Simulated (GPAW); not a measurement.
# YB2 (P6/mmm): the B K absorption edge, part 2 of 3

What does one-electron theory with a core hole give for the B K edge of YB2 (P6/mmm)?

GPAW 26.7.0; X-ray absorption from dipole matrix elements to empty bands, plane-wave PAW LDA.

So far. Step 2 (The field without a hole): The mesh shows no gap, so the system is treated as a metal and the core electron is put at the Fermi level (neutral cell). Step 3 (Spectrum without a core hole, B atom 2): Main maxima below 24 eV (height): 0.4 eV (0.28), 3.0 eV (0.60) and 11.7 eV (1.88). A K edge sees empty p states on the absorber.

## 5. Spectrum with XCH, B atom 2

The holes are 5.7 Å apart. In GPAW the data set carries the hole's charge, so charge=0 means a charged cell and charge=-1 a neutral one. The excited electron is kept in the cell, where it fills the lowest empty states and screens the hole. After the field has converged, empty bands are computed with the density fixed and the dipole matrix elements are summed.

xas.py reads:

```python
import numpy as np
from ase import Atoms
from ase.parallel import parprint, paropen
from gpaw import GPAW, PW, FermiDirac, Mixer, MixerDif, setup_paths
from gpaw.test import gen
setup_paths.insert(0, '.')
gen('B', name='fch1s', xcname='LDA', corehole=(1, 0, 1), write_xml=True)
from gpaw.mpi import world
world.barrier()

atoms = Atoms('Y6B12',
    cell=[[-4.9563, 2.86152114, 0],
     [-4.9563, -2.86152114, 0],
     [0, 0, 7.693]],
    scaled_positions=[[0, 0, 0],
     [0.33333333, 0.33333333, 0],
     [0, 0, 0.5],
     [0.66666667, 0.66666667, 0],
     [0.33333333, 0.33333333, 0.5],
     [0.66666667, 0.66666667, 0.5],
     [0, 0.66666667, 0.25],
     [0.33333333, 0, 0.25],
     [0, 0.66666667, 0.75],
     [0.66666667, 0.33333333, 0.25],
     [0.33333333, 0, 0.75],
     [0.66666667, 0.33333333, 0.75],
     [0.33333333, 0.66666667, 0.25],
     [0.66666667, 0, 0.25],
     [0.33333333, 0.66666667, 0.75],
     [0, 0.33333333, 0.25],
     [0.66666667, 0, 0.75],
     [0, 0.33333333, 0.75]],
    pbc=True)
atoms.calc = calc = GPAW(legacy_gpaw=True, mode=PW(430, force_complex_dtype=True), xc='LDA', setups={6: 'fch1s'},
    kpts={'size': (5, 5, 3), 'gamma': True}, occupations=FermiDirac(0.1),
    charge=-1, mixer=Mixer(0.1, 5, 50), maxiter=150,
    convergence={'density': 0.0001, 'eigenstates': 1e-6}, txt='scf.txt')
energy = atoms.get_potential_energy() + calc.get_reference_energy()
ef = calc.get_fermi_level()
out = dict(energy=energy, fermi=ef, forces=atoms.get_forces().tolist())
parprint(f'all-electron energy {energy:.4f} eV, Fermi level {ef:.4f} eV')
ev = np.array([[calc.get_eigenvalues(k, s) for k in range(len(calc.get_ibz_k_points()))] for s in range(calc.get_number_of_spins())])
out['homo'], out['lumo'], out['counts'] = ev[ev < ef].max(), ev[ev > ef].min(), sorted(set((ev < ef).sum((0, 2)).tolist()))
out['filled'] = (ev[:, 0] < ef).sum(1).tolist()

from ase.units import Ha
from gpaw.xas import dipole_matrix_elements
nb = int(calc.get_number_of_electrons() / 2) + 163
top, nb = nb, nb + 8 + nb // 12
nscf = calc.fixed_density(kpts={'size': (6, 6, 4), 'gamma': True}, nbands=nb,
    convergence={'bands': top, 'eigenstates': 5e-3}, maxiter=60, txt='nscf.txt')
cell = atoms.cell.array
ops = [cell.T @ U.T @ np.linalg.inv(cell.T) for U in nscf.wfs.kd.symmetry.op_scc]
E = np.arange(-6, 34, 0.1)
fwhm = np.interp(E, [4, 25], [0.9, 3.5])
Y, X, zero, highest = 0, 0, 1e9, 1e9
for spin in range(nscf.get_number_of_spins()):
    wfs = nscf.wfs
    mine = wfs.bd.get_slice()  # this rank's bands
    A = dipole_matrix_elements(wfs.setups[6])
    eps = np.zeros((wfs.kd.nibzkpts, nb))
    d = np.zeros((3, A.shape[1], wfs.kd.nibzkpts, nb), complex)
    for kpt in wfs.kpt_u:
        if kpt.s == spin and 6 in kpt.P_ani:
            eps[kpt.k, mine] = kpt.eps_n * Ha
            d[:, :, kpt.k, mine] = (kpt.weight * wfs.nspins / 2) ** 0.5 * np.inner(A, kpt.P_ani[6])
    world.sum(eps)
    world.sum(d)
    T = np.einsum('amkn,bmkn->abkn', d, d.conj()).real
    T = sum(np.einsum('ai,ijkn,bj->abkn', R, T, R) for R in ops) / len(ops)
    empty = eps > ef
    zero, highest = min(zero, eps[empty].min()), min(highest, eps[:, top - 1].min())
    lines = [(eps, T, empty)] if spin == 0 else lines + [(eps, T, empty)]
for eps, T, empty in lines:
    f = np.einsum('aakn->akn', T).reshape(3, -1)
    x = eps.ravel() - zero
    w = np.interp(x, E, fwhm) / 2.35482
    g = np.exp(-0.5 * ((E[:, None] - x) / w) ** 2) / (w * (2 * np.pi) ** 0.5)
    Y = Y + (f * empty.ravel()) @ g.T
    X = X + (f * ~empty.ravel()) @ g.T
out.update(E=E.round(2).tolist(), xas=Y.tolist(), xes=X.tolist(), zero=zero, valid=highest - zero, nk=len(eps), nb=nb)
for i in range(0, len(E), 10):
    parprint(f'{E[i]:7.2f}', *(f'{v:10.3e}' for v in Y[:, i]))
import json
with paropen('out.json', 'w') as f:
    json.dump(out, f)
```

Command:

```bash
> OMP_NUM_THREADS=1 mpirun -n 4 gpaw python xas.py
```

Numbers of over 12 decimals in the logs are rounded to 6 here.

What it wrote:

```text
Input parameters:
  charge: -1
  convergence: {density: 0.0001,
                eigenstates: 1e-06}
  kpts: {gamma: True,
         size: (5, 5, 3)}
  maxiter: 150
  mixer: {backend: pulay,
          beta: 0.1,
          method: separate,
          nmaxold: 5,
          weight: 50}
  mode: {ecut: 430.0,
         force_complex_dtype: True,
         name: pw}
  occupations: {fixmagmom: False,
                name: fermi-dirac,
                width: 0.1}
  setups: {6: fch1s}

Initialize ...

[... PAW data sets ...]

Reference energy: -559673.836040  # eV

Spin-paired calculation

[... convergence settings ...]
Symmetries present (total): 1
  [... symmetry matrices ...]

75 k-points: 5 x 5 x 3 Monkhorst-Pack grid
38 k-points in the irreducible part of the Brillouin zone
       k-points in crystal coordinates                weights
   0:     0.00000000    0.00000000    0.00000000          1/75
   1:     0.00000000    0.00000000    0.33333333          2/75
   2:     0.00000000    0.20000000   -0.33333333          2/75
   3:     0.00000000    0.20000000    0.00000000          2/75
   4:     0.00000000    0.20000000    0.33333333          2/75
   5:     0.00000000    0.40000000   -0.33333333          2/75
   6:     0.00000000    0.40000000    0.00000000          2/75
   7:     0.00000000    0.40000000    0.33333333          2/75
   8:     0.20000000   -0.40000000   -0.33333333          2/75
   9:     0.20000000   -0.40000000    0.00000000          2/75
          ...
  37:     0.40000000    0.40000000    0.33333333          2/75

Wave functions: Plane wave expansion
  Cutoff energy: 430.000 eV
  Number of coefficients (min, max): 4395, 4448
  Pulay-stress correction: 0.000000 eV/Ang^3 (de/decut=0.000000)
  Using FFTW library
  Wavefunction extrapolation:
    Improved wavefunction reuse through dual PAW basis

Occupation numbers: Fermi-Dirac:
  width: 0.1000  # eV

Eigensolver
   Davidson(niter=2)

Densities:
  Coarse grid: 28*28*40 grid
  Fine grid: 56*56*80 grid
  Total Charge: 0.000000

Density mixing:
  Method: separate
  Backend: pulay
  Linear mixing parameter: 0.1
  old densities: 5
  Width of damping distribution: 1.1
  Damping of long wavelength oscillations: 50

[... Hamiltonian set-up ...]
Number of atoms: 18
Number of atomic orbitals: 126
Number of bands in calculation: 66
Number of valence electrons: 103
Bands to converge: occupied

... initialized

Initializing position-dependent things.

Density initialized from atomic densities
Creating initial wave functions:
  66 bands from LCAO basis set

             B    B  B

            B  B    B
        Y        Y       Y
                  B
             B       B
            B       B
               B
        Y        Y       Y

Atomic positions and initial magnetic moments

Positions:
   0 Y      0.000000    0.000000    0.000000    ( 0.0000,  0.0000,  0.0000)
   1 Y     -3.304200    0.000000    0.000000    ( 0.0000,  0.0000,  0.0000)
   2 Y      0.000000    0.000000    3.846500    ( 0.0000,  0.0000,  0.0000)
   3 Y     -6.608400   -0.000000    0.000000    ( 0.0000,  0.0000,  0.0000)
   4 Y     -3.304200    0.000000    3.846500    ( 0.0000,  0.0000,  0.0000)
   5 Y     -6.608400   -0.000000    3.846500    ( 0.0000,  0.0000,  0.0000)
   6 B     -3.304200   -1.907681    1.923250    ( 0.0000,  0.0000,  0.0000)
[...]
15 B     -1.652100   -0.953840    1.923250    ( 0.0000,  0.0000,  0.0000)
  16 B     -3.304200    1.907681    5.769750    ( 0.0000,  0.0000,  0.0000)
  17 B     -1.652100   -0.953840    5.769750    ( 0.0000,  0.0000,  0.0000)

Unit cell:
           periodic     x           y           z      points  spacing
  1. axis:    yes   -4.956300    2.861521    0.000000    28     0.1770
  2. axis:    yes   -4.956300   -2.861521    0.000000    28     0.1770
  3. axis:    yes    0.000000    0.000000    7.693000    40     0.1923

  Lengths:   5.723042   5.723042   7.693000
  Angles:   90.000000  90.000000  60.000000

Effective grid spacing dv^(1/3) = 0.1909

iter:   1  -162.746197
iter:   2  -152.959350   -0.85  -0.97
iter:   3  -148.011392   -0.74  -1.10
iter:   4  -147.097734   -0.85  -1.31
iter:   5  -147.109642   -1.30  -1.53
iter:   6  -147.160643   -1.69  -1.73
iter:   7  -147.110735c  -2.80  -2.10
iter:   8  -147.110077c  -2.81  -2.29
iter:   9  -147.107420c  -4.09  -2.63
iter:  10  -147.106342c  -4.09  -2.77
iter:  11  -147.105940c  -4.28  -3.01
iter:  12  -147.105833c  -5.39  -3.42
iter:  13  -147.105816c  -5.13  -3.55
iter:  14  -147.105844c  -5.78  -3.83
iter:  15  -147.105825c  -6.59c -3.95
iter:  16  -147.105830c  -7.12c -4.12c

Converged after 16 iterations.

Dipole moment: (-0.075209, -0.043422, -0.097713) |e|*Ang

Energy contributions relative to reference atoms: (reference = -559673.836040)

Kinetic:        +80.148438
Potential:      -72.723466
External:        +0.000000
XC:            -152.976360
Entropy (-ST):   -0.176780
Local:           -1.466053
SIC:             +0.000000
--------------------------
Free energy:   -147.194220
Extrapolated:  -147.105830

Showing only first 2 kpts
 Kpt  Band  Eigenvalues  Occupancy
  0    49      8.12263    1.99926
  0    50      8.20441    1.99833
  0    51      8.93178    0.90819
  0    52      8.93179    0.90817

  1    49      8.10624    1.99938
  1    50      8.70455    1.77950
  1    51      8.70455    1.77949
[...]
Fermi level: 8.91337

No gap
No difference between direct/indirect transitions

Forces in eV/Ang:
  0 Y     0.24303    0.14031   -0.07358
  1 Y     0.00000   -0.28063   -0.07358
  2 Y     0.24303    0.14031    0.07358
  3 Y    -0.24303    0.14031   -0.07358
  4 Y     0.00000   -0.28063    0.07358
  5 Y    -0.24303    0.14031    0.07358
  6 B    -0.00004   -0.00004   -0.00000
[...]
15 B    -0.50215   -0.28992   -0.00000
 16 B    -0.00000    0.04035    0.00000
 17 B    -0.03494   -0.02017    0.00000
Scalar-relativistic atomic LDA calculation for B (Boron, Z=5)
Core hole in 1s state (1s occupation: 1.0)
300 radial gridpoints.
|------------------------------------------------|
|------------------------------------------------|
[... the atom generator's iteration count ...]

Energy contributions:
-------------------------
Kinetic:      +16.693400
XC:            -2.260601
Potential:    -31.255183
-------------------------
Total:        -16.822384

state      eigenvalue         ekin         rmax
-----------------------------------------------
1s^1.0 :    -8.526766    11.791826        0.204
2s^2.0 :    -0.864526     1.675176        1.279
2p^1.0 :    -0.653666     1.551222        1.105
-----------------------------------------------
(units: Bohr and Hartree)

Generating PAW setup
Kinetic energy of the core from tauc = 11.795725
Cutoffs:
rc(s)=1.200
rc(p)=1.200
rc(d)=1.200
rc(vbar)=1.080
rc(comp)=1.200
rc(nct)=1.200

Kinetic energy of the core states: 11.791826
Charge: 1.0
Core electrons: 1.0
Valence electrons: 3.0
Pseudo-core charge: 0.037612
Shape function alpha=6.944
Pseudo-electron charge 3.041132
state    eigenvalue         norm
--------------------------------
2s(2) :    -0.864526     1.030522
*s    :     0.135474
2p(1) :    -0.653666     0.942475
*p    :     0.346334
*d    :     0.000000
--------------------------------

Diagonalizing with gridspacing h=0.050

state   all-electron     PAW
-------------------------------
2s:      -0.864526    -0.865247
2p:      -0.653666    -0.654690
*d:                   -0.075592
*f:                   -0.015154
-------------------------------
all-electron energy -559820.9419 eV, Fermi level 8.9134 eV
[...]
31.00  2.228e-04  2.228e-04  3.171e-04
  32.00  2.259e-04  2.259e-04  3.141e-04
  33.00  2.469e-04  2.469e-04  2.876e-04
```

Run time: 5.8 min. Hardware: 4 MPI ranks of Intel Xeon Platinum 8375C at 2.90GHz (Ice Lake), shared host; peak memory 0.92 GiB.

The B K spectrum, B atom 2, excited-electron core hole (neutral cell) (energy from the lowest empty level; intensity scaled to a mean of 1 over the first 20 eV; polarised curves are means over the symmetry-equivalent atoms):

| E (eV) | isotropic | ε ⊥ c | ε ∥ c |
| --- | --- | --- | --- |
| -2.0 | 0.00 | 0.00 | 0.00 |
| -1.5 | 0.00 | 0.00 | 0.00 |
| -1.0 | 0.00 | 0.00 | 0.00 |
| -0.5 | 0.03 | 0.02 | 0.06 |
| 0.0 | 0.16 | 0.10 | 0.28 |
| 0.5 | 0.24 | 0.15 | 0.40 |
| 1.0 | 0.22 | 0.13 | 0.39 |
| 1.5 | 0.27 | 0.16 | 0.49 |
| 2.0 | 0.65 | 0.36 | 1.23 |
| 2.5 | 0.98 | 0.69 | 1.56 |
| 3.0 | 0.95 | 0.96 | 0.93 |
| 3.5 | 0.90 | 1.03 | 0.64 |
| 4.0 | 0.98 | 1.12 | 0.70 |
| 4.5 | 1.16 | 1.26 | 0.97 |
| 5.0 | 1.44 | 1.39 | 1.54 |
| 5.5 | 1.69 | 1.55 | 1.98 |
| 6.0 | 1.93 | 1.74 | 2.30 |
| 6.5 | 2.11 | 1.93 | 2.48 |
| 7.0 | 2.08 | 1.96 | 2.33 |
| 7.5 | 1.86 | 1.78 | 2.01 |
| 8.0 | 1.70 | 1.71 | 1.68 |
| 8.5 | 1.68 | 1.88 | 1.28 |
| 9.0 | 1.70 | 2.08 | 0.92 |
| 9.5 | 1.70 | 2.18 | 0.74 |
| 10.0 | 1.68 | 2.14 | 0.75 |
| 10.5 | 1.59 | 1.97 | 0.84 |
| 11.0 | 1.40 | 1.68 | 0.86 |
| 11.5 | 1.17 | 1.35 | 0.80 |
| 12.0 | 1.00 | 1.15 | 0.70 |
| 12.5 | 0.92 | 1.09 | 0.58 |
| 13.0 | 0.87 | 1.07 | 0.47 |
| 13.5 | 0.81 | 1.02 | 0.38 |
| 14.0 | 0.73 | 0.93 | 0.34 |
| 14.5 | 0.67 | 0.83 | 0.35 |
| 15.0 | 0.62 | 0.73 | 0.38 |
| 15.5 | 0.57 | 0.64 | 0.43 |
| 16.0 | 0.53 | 0.55 | 0.47 |
| 16.5 | 0.47 | 0.46 | 0.50 |
| 17.0 | 0.42 | 0.37 | 0.53 |
| 17.5 | 0.38 | 0.30 | 0.56 |
| 18.0 | 0.37 | 0.25 | 0.59 |
| 18.5 | 0.36 | 0.23 | 0.62 |
| 19.0 | 0.37 | 0.23 | 0.65 |
| 19.5 | 0.39 | 0.25 | 0.68 |
| 20.0 | 0.43 | 0.29 | 0.70 |
| 20.5 | 0.48 | 0.34 | 0.74 |
| 21.0 | 0.54 | 0.41 | 0.80 |
| 21.5 | 0.61 | 0.49 | 0.85 |
| 22.0 | 0.68 | 0.57 | 0.90 |
| 22.5 | 0.73 | 0.63 | 0.93 |
| 23.0 | 0.76 | 0.67 | 0.94 |
| 23.5 | 0.76 | 0.69 | 0.91 |
| 24.0 | 0.74 | 0.68 | 0.87 |
| 24.5 | 0.70 | 0.65 | 0.81 |
| 25.0 | 0.64 | 0.60 | 0.73 |
| 25.5 | 0.58 | 0.55 | 0.65 |
| 26.0 | 0.52 | 0.50 | 0.57 |
| 26.5 | 0.48 | 0.46 | 0.50 |
| 27.0 | 0.45 | 0.45 | 0.45 |
| 27.5 | 0.44 | 0.44 | 0.42 |
| 28.0 | 0.44 | 0.46 | 0.41 |
| 28.5 | 0.46 | 0.47 | 0.43 |
| 29.0 | 0.47 | 0.48 | 0.46 |
| 29.5 | 0.49 | 0.48 | 0.51 |
| 30.0 | 0.50 | 0.47 | 0.56 |
| 30.5 | 0.50 | 0.45 | 0.60 |
| 31.0 | 0.50 | 0.44 | 0.63 |
| 31.5 | 0.51 | 0.44 | 0.64 |
| 32.0 | 0.51 | 0.45 | 0.62 |

Main maxima below 24 eV (height): 2.6 eV (0.99), 6.7 eV (2.14) and 23.3 eV (0.76). 

The total-energy difference is 189.91 eV. One term is added: -5.56 eV, since the hole is spin-paired here and a spin-polarised one costs that much less in the free atom (computed apart). The photon energy is then 184.35 eV. The functional leaves an error in such absolute values: in the free atom LDA prices this hole 2.2 eV below PBE (computed apart), and PBE is itself good to a few eV.

## 6. Spectrum with FCH, B atom 2

The holes are 5.7 Å apart. In GPAW the data set carries the hole's charge, so charge=0 means a charged cell and charge=-1 a neutral one. The excited electron is left out and a uniform background balances the charge. After the field has converged, empty bands are computed with the density fixed and the dipole matrix elements are summed.

Changed against the first core-hole run: core hole to FCH.

xas.py: that of step 5 with these lines changed.

```diff
@@ -35,3 +35,3 @@
     kpts={'size': (5, 5, 3), 'gamma': True}, occupations=FermiDirac(0.1),
-    charge=-1, mixer=Mixer(0.1, 5, 50), maxiter=150,
+    charge=0, mixer=Mixer(0.1, 5, 50), maxiter=150,
     convergence={'density': 0.0001, 'eigenstates': 1e-6}, txt='scf.txt')
```

What it wrote:

```text
Input parameters:
  convergence: {density: 0.0001,
                eigenstates: 1e-06}
  kpts: {gamma: True,
         size: (5, 5, 3)}
  maxiter: 150
  mixer: {backend: pulay,
          beta: 0.1,
          method: separate,
          nmaxold: 5,
          weight: 50}
  mode: {ecut: 430.0,
         force_complex_dtype: True,
         name: pw}
  occupations: {fixmagmom: False,
                name: fermi-dirac,
[...]
*p    :     0.346334
*d    :     0.000000
--------------------------------

Diagonalizing with gridspacing h=0.050

state   all-electron     PAW
-------------------------------
2s:      -0.864526    -0.865247
2p:      -0.653666    -0.654690
*d:                   -0.075592
*f:                   -0.015154
-------------------------------
all-electron energy -559829.7672 eV, Fermi level 8.7891 eV
[...]
32.00  2.229e-04  2.229e-04  3.176e-04
  33.00  2.416e-04  2.416e-04  2.935e-04
[key lines of the parts left out:]
Converged after 16 iterations.
Dipole moment: (-0.072349, -0.041771, -0.088904) |e|*Ang
Free energy:   -156.041540
Fermi level: 8.78907
```

Elapsed: 5.8 min, on 4 MPI ranks; peak memory 0.92 GiB; 23 min of CPU time.

| E (eV) | first run | this run |
| --- | --- | --- |
| -2.0 | 0.00 | 0.00 |
| -1.0 | 0.00 | 0.00 |
| 0.0 | 0.16 | 0.15 |
| 1.0 | 0.22 | 0.23 |
| 2.0 | 0.65 | 0.48 |
| 3.0 | 0.95 | 0.97 |
| 4.0 | 0.98 | 0.93 |
| 5.0 | 1.44 | 1.33 |
| 6.0 | 1.93 | 1.84 |
| 7.0 | 2.08 | 2.12 |
| 8.0 | 1.70 | 1.74 |
| 9.0 | 1.70 | 1.69 |
| 10.0 | 1.68 | 1.69 |
| 11.0 | 1.40 | 1.49 |
| 12.0 | 1.00 | 1.05 |
| 13.0 | 0.87 | 0.89 |
| 14.0 | 0.73 | 0.76 |
| 15.0 | 0.62 | 0.64 |
| 16.0 | 0.53 | 0.55 |
| 17.0 | 0.42 | 0.44 |
| 18.0 | 0.37 | 0.37 |
| 19.0 | 0.37 | 0.37 |
| 20.0 | 0.43 | 0.41 |
| 21.0 | 0.54 | 0.51 |
| 22.0 | 0.68 | 0.65 |
| 23.0 | 0.76 | 0.75 |
| 24.0 | 0.74 | 0.75 |
| 25.0 | 0.64 | 0.67 |
| 26.0 | 0.52 | 0.55 |
| 27.0 | 0.45 | 0.46 |
| 28.0 | 0.44 | 0.44 |
| 29.0 | 0.47 | 0.47 |
| 30.0 | 0.50 | 0.50 |
| 31.0 | 0.50 | 0.50 |
| 32.0 | 0.51 | 0.51 |

Against the first run the r.m.s. difference is 4 %. The highest intensity below 16 eV goes from 6.7 eV (2.14) to 6.9 eV (2.13).

The photon energy of the zero moves by -0.04 eV.

## 7. Spectrum with HCH, B atom 2

The holes are 5.7 Å apart. The data set carries half a charge, which charge=0 leaves uncompensated but for the background. Half a hole is Slater's transition state, a compromise that weakens the attraction. After the field has converged, empty bands are computed with the density fixed and the dipole matrix elements are summed.

Changed against the first core-hole run: core hole from full to half.

xas.py: that of step 6 with these lines changed.

```diff
@@ -6,3 +6,3 @@
 setup_paths.insert(0, '.')
-gen('B', name='fch1s', xcname='LDA', corehole=(1, 0, 1), write_xml=True)
+gen('B', name='hch1s', xcname='LDA', corehole=(1, 0, 0.5), write_xml=True)
 from gpaw.mpi import world
@@ -33,3 +33,3 @@
     pbc=True)
-atoms.calc = calc = GPAW(legacy_gpaw=True, mode=PW(430, force_complex_dtype=True), xc='LDA', setups={6: 'fch1s'},
+atoms.calc = calc = GPAW(legacy_gpaw=True, mode=PW(430, force_complex_dtype=True), xc='LDA', setups={6: 'hch1s'},
     kpts={'size': (5, 5, 3), 'gamma': True}, occupations=FermiDirac(0.1),
```

What it wrote:

```text
Input parameters:
  convergence: {density: 0.0001,
                eigenstates: 1e-06}
  kpts: {gamma: True,
         size: (5, 5, 3)}
  maxiter: 150
  mixer: {backend: pulay,
          beta: 0.1,
          method: separate,
          nmaxold: 5,
          weight: 50}
  mode: {ecut: 430.0,
         force_complex_dtype: True,
         name: pw}
  occupations: {fixmagmom: False,
                name: fermi-dirac,
[...]
*p    :     0.638306
*d    :     0.000000
--------------------------------

Diagonalizing with gridspacing h=0.050

state   all-electron     PAW
-------------------------------
2s:      -0.580670    -0.581233
2p:      -0.361694    -0.362357
*d:                   -0.006777
*f:                    0.031495
-------------------------------
all-electron energy -559925.1482 eV, Fermi level 8.7743 eV
[...]
32.00  2.413e-04  2.413e-04  3.751e-04
  33.00  2.566e-04  2.566e-04  3.568e-04
[key lines of the parts left out:]
Converged after 16 iterations.
Dipole moment: (-0.031114, -0.017964, -0.038208) |e|*Ang
Free energy:   -142.310962
Fermi level: 8.77434
```

It took 5.7 min on 4 MPI ranks; peak memory 0.93 GiB.

| E (eV) | first run | this run |
| --- | --- | --- |
| -2.0 | 0.00 | 0.00 |
| -1.0 | 0.00 | 0.00 |
| 0.0 | 0.16 | 0.16 |
| 1.0 | 0.22 | 0.20 |
| 2.0 | 0.65 | 0.31 |
| 3.0 | 0.95 | 0.74 |
| 4.0 | 0.98 | 0.68 |
| 5.0 | 1.44 | 0.86 |
| 6.0 | 1.93 | 1.19 |
| 7.0 | 2.08 | 1.73 |
| 8.0 | 1.70 | 1.69 |
| 9.0 | 1.70 | 1.60 |
| 10.0 | 1.68 | 1.73 |
| 11.0 | 1.40 | 1.87 |
| 12.0 | 1.00 | 1.54 |
| 13.0 | 0.87 | 1.22 |
| 14.0 | 0.73 | 1.07 |
| 15.0 | 0.62 | 0.93 |
| 16.0 | 0.53 | 0.76 |
| 17.0 | 0.42 | 0.58 |
| 18.0 | 0.37 | 0.45 |
| 19.0 | 0.37 | 0.41 |
| 20.0 | 0.43 | 0.42 |
| 21.0 | 0.54 | 0.50 |
| 22.0 | 0.68 | 0.64 |
| 23.0 | 0.76 | 0.76 |
| 24.0 | 0.74 | 0.81 |
| 25.0 | 0.64 | 0.76 |
| 26.0 | 0.52 | 0.65 |
| 27.0 | 0.45 | 0.54 |
| 28.0 | 0.44 | 0.50 |
| 29.0 | 0.47 | 0.52 |
| 30.0 | 0.50 | 0.54 |
| 31.0 | 0.50 | 0.54 |
| 32.0 | 0.51 | 0.53 |

Against the first run the r.m.s. difference is 28 %. A shift of +1.2 eV leaves 16 %. Another feature, at 10.8 eV (1.88), becomes the highest below 16 eV; the one at 6.7 eV (2.14) is now at 7.4 eV (1.81).

(Continued in part 3 of 3.)

[Banner, clock and machine lines of the logs are left out without a mark of their own.]

[Logs are printed without paths, hosts, clocks, repeated set-up lines and the standing remarks that a program may print on its own settings, such as how far it seeks lower states.]

[Hosts, paths, dates, database ids (printed as entryN), source tags and the programs' standing remarks are cut or masked in the printed files.]

[Lists of maxima count a maximum above −3 eV only where it reaches 4 % of the highest in the window and stands out from its surroundings by 2 % of it (1.5 % where it reaches 55 %); shoulders and weaker maxima are passed over, and of the rest the first, up to two pre-edge ones and the few strongest are named.]
